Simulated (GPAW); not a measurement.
# A GW run on SrGaSiH (P3m1) in GPAW, with inputs changed

What do changed inputs do to GW on SrGaSiH (P3m1)?

Main program and level: GPAW 26.7.0; LDA and many-body steps on it, plane waves.

## 1. The starting structure

It takes space group P3m1 (No. 156, trigonal). Conventional cell: a = 4.188 Å, b = 4.188 Å, c = 5.003 Å, α = 90.00°, β = 90.00°, γ = 120.00°. Nearest to Sr lie 3 H at 2.47 Å and 3 Si at 3.28 Å and 3 Ga at 3.31 Å. Ga has 1 H at 1.77 Å and 3 Si at 2.47 Å nearest. Nearest to Si lie 3 Ga at 2.47 Å and 3 Sr at 3.28 Å and 3 H at 3.33 Å. Nearest to H lie 1 Ga at 1.77 Å and 3 Sr at 2.47 Å. Farther neighbours are not listed.

Coordinates:

```
Sr Ga Si H
1.0
     4.18810    0.00000    0.00000
    -2.09405    3.62700    0.00000
     0.00000    0.00000    5.00250
Sr Ga Si H
1 1 1 1
Direct
  0.00000 0.00000 0.00000
  0.66667 0.33333 0.54940
  0.33333 0.66667 0.44440
  0.66667 0.33333 0.90310
```

The cell and positions come from the Crystallography Open Database and are kept as given unless a step says otherwise.

## 2. Base

This step: GPAW 26.7.0; G0W0 on LDA, plane waves, PAW.

Now the one-shot GW correction: screening in the RPA, then the self-energy of the levels asked for.

File run.py:

```python
import json
import numpy as np
from gpaw.mpi import world
from gpaw.response.g0w0 import G0W0

gw = G0W0('full.gpw',
    filename='gw',
    kpts=[0, 1, 4],
    bands=(7, 11),
    ecut=39,
    nbands=42,
    integrate_gamma='WS',
    ppa=True)
gw.calculate()
res = {mode: {k: v for k, v in r.items() if k != 'sigma_eskwn'}
       for mode, r in gw.all_results.items()}

if world.rank == 0:
    with open('result.json', 'w') as f:
        json.dump(res, f, default=lambda x: x.tolist())
```

Started as:

```bash
> mpirun -n 4 gpaw python run.py
```

Numbers of over 12 decimals in the logs are rounded to 6 here.

Output:

```text
Using integrator: PointIntegrator
FrequencyGridDescriptor(from 0.000+0.000j to 0.000+27.211j eV, 2 points)
Nonperiodic BCs:  [False False False]
Using integrator: PointIntegrator
FrequencyGridDescriptor(from 0.000+0.000j to 0.000+27.211j eV, 2 points)
Nonperiodic BCs:  [False False False]
  ___  _ _ _
 |   || | | |
 | | || | | |
 |__ ||_____|
 |___|

BZ k-points: Symmetries present (total): 6

  [... matrices ...]
18 k-points: 3 x 3 x 2 Monkhorst-Pack grid + [0.000000,0.000000,1/4]
6 k-points in the irreducible part of the Brillouin zone
       k-points in crystal coordinates                weights
   0:     0.00000000    0.00000000    0.00000000          1/18
   1:     0.00000000    0.00000000    0.50000000          1/18
   2:     0.33333333    0.00000000    0.00000000          6/18
   3:     0.33333333    0.00000000    0.50000000          6/18
   4:     0.33333333    0.33333333    0.00000000          2/18
   5:     0.33333333    0.33333333    0.50000000          2/18

Distributing spins, k-points and bands (1 x 3 x 4) over 4 processes
Number of blocks: 1

Quasi particle states:
k-points (IBZ indices): [0, 1, 4]
Band range: (7, 11)
  [... matrices ...]
Computational parameters:
Plane wave cut-off: 39 eV
Number of bands: 42
Coulomb cutoff: None
Broadening: 0.1 eV

fxc modes: GW
Kernel: RPA
Using Godby-Needs plasmon-pole approximation:
  Fitting energy: i*E0, E0 = 1.000 Hartree
Summing all q:

Calculating screened Coulomb potential
No Coulomb truncation
FrequencyGridDescriptor(from 0.000+0.000j to 0.000+27.211j eV, 2 points)
Removing empty qpoint cache files...

Calculating chi0 body with:
    Ground state adapter containing:
    Number of spins: 1
    Number of kpoints: 18
    Number of irreducible kpoints: 6
    Number of completely occupied states: 9
    Number of partially occupied states: 9
    Occupied states memory: 2.373046875 M / cpu

    Linear response parametrization:
    q_c: [0.0, 0.0, 0.0]
    Number of frequency points: 2
    Planewave cutoff: 39.0
    Number of bands: 42
    Number of planewaves: 41
    Broadening (eta): 1e-06
    comm.size: 4
    kncomm.size: 4
    blockcomm.size: 1

    Memory estimate of potentially large arrays:
        chi0_wGG: 0.051300 M / cpu
Integrating chi0 body.

Symmetries of q_c:
    Direct symmetries (Uq -> q): 6
    Indirect symmetries (TUq -> q): 6
In total 12 allowed symmetries.

  [... matrices ...]
6 groups of equivalent kpoints. 66.666667% reduction.

Integral kind: response function
Integrating chi0 head and wings.

Symmetries of q_c:
    Direct symmetries (Uq -> q): 6
    Indirect symmetries (TUq -> q): 6
In total 12 allowed symmetries.

  [... matrices ...]
6 groups of equivalent kpoints. 66.666667% reduction.

Integral kind: response function wings

Calculating chi0 body with:
    Ground state adapter containing:
    Number of spins: 1
    Number of kpoints: 18
    Number of irreducible kpoints: 6
    Number of completely occupied states: 9
    Number of partially occupied states: 9
    Occupied states memory: 2.373046875 M / cpu

[... the further q-points ...]

Results:
f:      Occupation numbers
eps:     KS-eigenvalues [eV]
vxc:     KS vxc [eV]
exx:     Exact exchange [eV]
sigma:   Self-energies [eV]
dsigma:  Self-energy derivatives
Z:       Renormalization factors
qp:      QP-energies [eV]

k-point 0 (0): (0.000, 0.000, 0.000)                GW
band       f     eps     vxc     exx   sigma  dsigma       Z      qp
                                                                   GW
   7   1.000   4.769 -12.538 -13.732   1.641  -0.277   0.783   5.119
   8   1.000   4.769 -12.538 -13.732   1.642  -0.277   0.783   5.120
   9   0.000   6.269 -12.735  -8.346  -3.187  -0.275   0.784   7.212
  10   0.000   8.571 -11.745  -7.003  -3.701  -0.279   0.782   9.384

k-point 1 (1): (0.000, 0.000, 0.500)                GW
band       f     eps     vxc     exx   sigma  dsigma       Z      qp
                                                                   GW
   7   1.000   5.212 -13.005 -14.238   1.681  -0.276   0.783   5.563
   8   1.000   5.463 -11.711 -12.728   1.350  -0.279   0.782   5.723
[...]
k-point 2 (4): (0.333, 0.333, 0.000)                GW
band       f     eps     vxc     exx   sigma  dsigma       Z      qp
                                                                   GW
[...]
8   1.000   4.579 -11.366 -12.358   1.374  -0.290   0.775   4.875
   9   0.000   6.154 -11.035  -7.156  -2.995  -0.256   0.796   6.857
  10   0.000   7.926 -10.500  -5.759  -3.810  -0.261   0.793   8.664
```

Wall time 13 s (4 MPI ranks of AMD EPYC 7R43, shared host); peak memory 1.3 GiB; 52 s of CPU time.

This step gave:

| Property | Result |
| --- | --- |
| G0W0 gap on the points computed | 1.135 eV |
| least direct G0W0 gap on the computed points | 1.868 eV |
| Z at the valence top | 0.7816 |
| Z at the conduction bottom | 0.7960 |
| starting gap on the mesh | 0.6911 eV |
| k of the valence top | 0, 0, 0.5 |
| k of the conduction bottom | 0.3333, 0.3333, 0 |

The gap on the mesh goes from 0.69 eV to 1.13 eV, a correction of +0.44 eV.

## 3. More bands than the file holds

run.py, as its differences from that of step 2:

```diff
@@ -9,4 +9,4 @@
     bands=(7, 11),
-    ecut=39,
-    nbands=42,
+    ecut=52,
+    nbands=795,
     integrate_gamma='WS',
```

Started as:

```bash
> mpirun -n 4 gpaw python run.py
```

Output:

```text
Using integrator: PointIntegrator
FrequencyGridDescriptor(from 0.000+0.000j to 0.000+27.211j eV, 2 points)
Nonperiodic BCs:  [False False False]
Using integrator: PointIntegrator
FrequencyGridDescriptor(from 0.000+0.000j to 0.000+27.211j eV, 2 points)
Nonperiodic BCs:  [False False False]
  ___  _ _ _
 |   || | | |
 | | || | | |
 |__ ||_____|
 |___|

BZ k-points: Symmetries present (total): 6

  [... matrices ...]
18 k-points: 3 x 3 x 2 Monkhorst-Pack grid + [0.000000,0.000000,1/4]
6 k-points in the irreducible part of the Brillouin zone
       k-points in crystal coordinates                weights
   0:     0.00000000    0.00000000    0.00000000          1/18
   1:     0.00000000    0.00000000    0.50000000          1/18
   2:     0.33333333    0.00000000    0.00000000          6/18
   3:     0.33333333    0.00000000    0.50000000          6/18
   4:     0.33333333    0.33333333    0.00000000          2/18
   5:     0.33333333    0.33333333    0.50000000          2/18

Distributing spins, k-points and bands (1 x 3 x 4) over 4 processes
Number of blocks: 1

Quasi particle states:
k-points (IBZ indices): [0, 1, 4]
Band range: (7, 11)
  [... matrices ...]
Computational parameters:
Plane wave cut-off: 52 eV
Number of bands: 795
Coulomb cutoff: None
Broadening: 0.1 eV

fxc modes: GW
Kernel: RPA
Using Godby-Needs plasmon-pole approximation:
  Fitting energy: i*E0, E0 = 1.000 Hartree
Summing all q:

Calculating screened Coulomb potential
No Coulomb truncation
FrequencyGridDescriptor(from 0.000+0.000j to 0.000+27.211j eV, 2 points)
Removing empty qpoint cache files...

Calculating chi0 body with:
    Ground state adapter containing:
    Number of spins: 1
    Number of kpoints: 18
    Number of irreducible kpoints: 6
    Number of completely occupied states: 9
    Number of partially occupied states: 9
    Occupied states memory: 2.373046875 M / cpu

    Linear response parametrization:
    q_c: [0.0, 0.0, 0.0]
    Number of frequency points: 2
    Planewave cutoff: 52.0
    Number of bands: 795
    Number of planewaves: 71
    Broadening (eta): 1e-06
    comm.size: 4
    kncomm.size: 4
    blockcomm.size: 1

    Memory estimate of potentially large arrays:
        chi0_wGG: 0.153839 M / cpu
Integrating chi0 body.

Symmetries of q_c:
    Direct symmetries (Uq -> q): 6
    Indirect symmetries (TUq -> q): 6
In total 12 allowed symmetries.

  [... matrices ...]
6 groups of equivalent kpoints. 66.666667% reduction.

Integral kind: response function

--- the script ended with ---
AssertionError: Increase GS-nbands or decrease chi0-nbands!
```

Elapsed: 17 s, on 4 MPI ranks; peak memory 1.1 GiB.

The run stopped with an error after 17 s.

The program's words: AssertionError: Increase GS-nbands or decrease chi0-nbands!

The fault put into this input: more bands than the file holds.

## 4. Side by side

Times are wall times on 4 MPI ranks of AMD EPYC 7R43, shared host, good to a factor of about two.

```csv
run,mesh,bands,screening cutoff (eV),DFT gap (eV),gap on the mesh (eV),direct (eV),time
base,3×3×2,42,39,0.691,1.135,1.868,13 s
```

## 5. Outcome

```yaml
base: 1.135 eV
known_limits: not at the basis limit; no spin-orbit coupling; coarse k mesh
```

Bands and cutoff are finite, so the gap is not at the basis limit. The miss can reach some tenths of an eV and take either sign; the mesh is an error of its own. These stock PAW sets were not made for GW; the filled d or f shell of Ga lies in the frozen core, which bears on start and correction. In the G0W0 run levels were corrected at 3 k points alone, so a gap called «on the mesh» is the least over those, and an edge elsewhere would be missed. A denser mesh or path gives a starting gap of 0.35 eV: the GW mesh misses a band edge, so its gaps are not the fundamental one. The 3×3×2 mesh is coarse for this cell, which bears on the long-range parts of exchange and screening. Mesh or cutoff lie under what a gap needs, so these runs test behaviour and cost; their gaps are not to be quoted. The many-body steps are scalar-relativistic: spin-orbit coupling is not in them.

[Paths, hosts, dates, memory and timing lines, banners, echoed tables and standing remarks are left out of the program output.]

[Logs are printed without paths, hosts, clocks, repeated set-up lines and the standing remarks that a program may print on its own settings, such as how far it seeks lower states.]

[Runs of the session that timed out or met a known fault of the program may be left out.]

[Hosts, paths, dates, database ids (printed as entryN), source tags and the programs' standing remarks are cut or masked in the printed files.]
